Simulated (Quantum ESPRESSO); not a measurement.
# Calculated records

```
K (Im-3m): from the cell to the phonon bands
1.0
     2.52261    2.52261    2.52261
    -2.52261    2.52261    2.52261
    -2.52261   -2.52261    2.52261
K
1
Direct
  0.00000 0.00000 0.00000
# method: DFT LDA, scalar-relativistic, plane waves, PseudoDojo norm-conserving pseudopotentials
# program: Quantum ESPRESSO 7.5
# settings of one run: cutoff 79 Ry, 12×12×12 k-mesh, Marzari-Vanderbilt occupations, smearing width 0.02 Ry, response threshold 1.00e-18, 4×4×4 q-mesh
# notes: The database entry behind the starting cell lists a temperature near 5 K. In a metal the frequencies hang on the k mesh and the smearing, most of all near Kohn anomalies.
# space group after relaxation: Im-3m
# volume per atom: 64.2 Å³
# q mesh: 4×4×4
# lowest mode on the q mesh (acoustic ones at the zone centre apart): 12.2 cm⁻¹
# zero-point energy per atom: 10.1 meV
# heat capacity at 300 K: 24.8 J/(mol atoms K)
# vibrational entropy at 300 K: 60.7 J/(mol atoms K)
# imaginary modes on the q mesh: none
```

Measured cost of this study's runs, whether or not they are used above (LDA, K, 1 atom), on shared hosts:

| program | run | k-mesh | cutoff | q-mesh | hardware | runs | wall time |
| --- | --- | --- | --- | --- | --- | --- | --- |
| Quantum ESPRESSO's pw.x | SCF | 6×6×6 | 79 Ry | – | 4 MPI ranks of Arm Neoverse V2 | 1 | 3 s |
| Quantum ESPRESSO's pw.x | cell relaxation | 10×10×10 | 95 Ry | – | 4 MPI ranks of Arm Neoverse V2 | 1 | 99 s |
| Quantum ESPRESSO's pw.x | SCF | 12×12×12 | 79 Ry | – | 4 MPI ranks of Arm Neoverse V2 | 1 | 12 s |
| Quantum ESPRESSO's ph.x | phonons by linear response | 12×12×12 | 79 Ry | 4×4×4 | 4 MPI ranks of Arm Neoverse V2 | 1 | 49 min |
| Quantum ESPRESSO's q2r.x | real-space force constants | 12×12×12 | 79 Ry | 4×4×4 | 1 thread of Arm Neoverse V2 | 1 | 0.46 s |
| Quantum ESPRESSO's matdyn.x | phonon dispersion | 12×12×12 | 79 Ry | 4×4×4 | 1 thread of Arm Neoverse V2 | 2 | 0.45 s each |
| Quantum ESPRESSO's matdyn.x | phonon density of states | 12×12×12 | 79 Ry | 4×4×4 | 1 thread of Arm Neoverse V2 | 1 | 0.78 s |

Each time is that of one step. Some steps read the files of earlier runs, which need not all be listed here.

[Host names and launcher messages were left out of these logs when they were recorded.]

[Logs are printed without paths, hosts, clocks, repeated set-up lines and the standing remarks that a program may print on its own settings, such as how far it seeks lower states.]

[Hosts, paths, dates, database ids (printed as entryN), source tags and the programs' standing remarks are cut or masked in the printed files.]
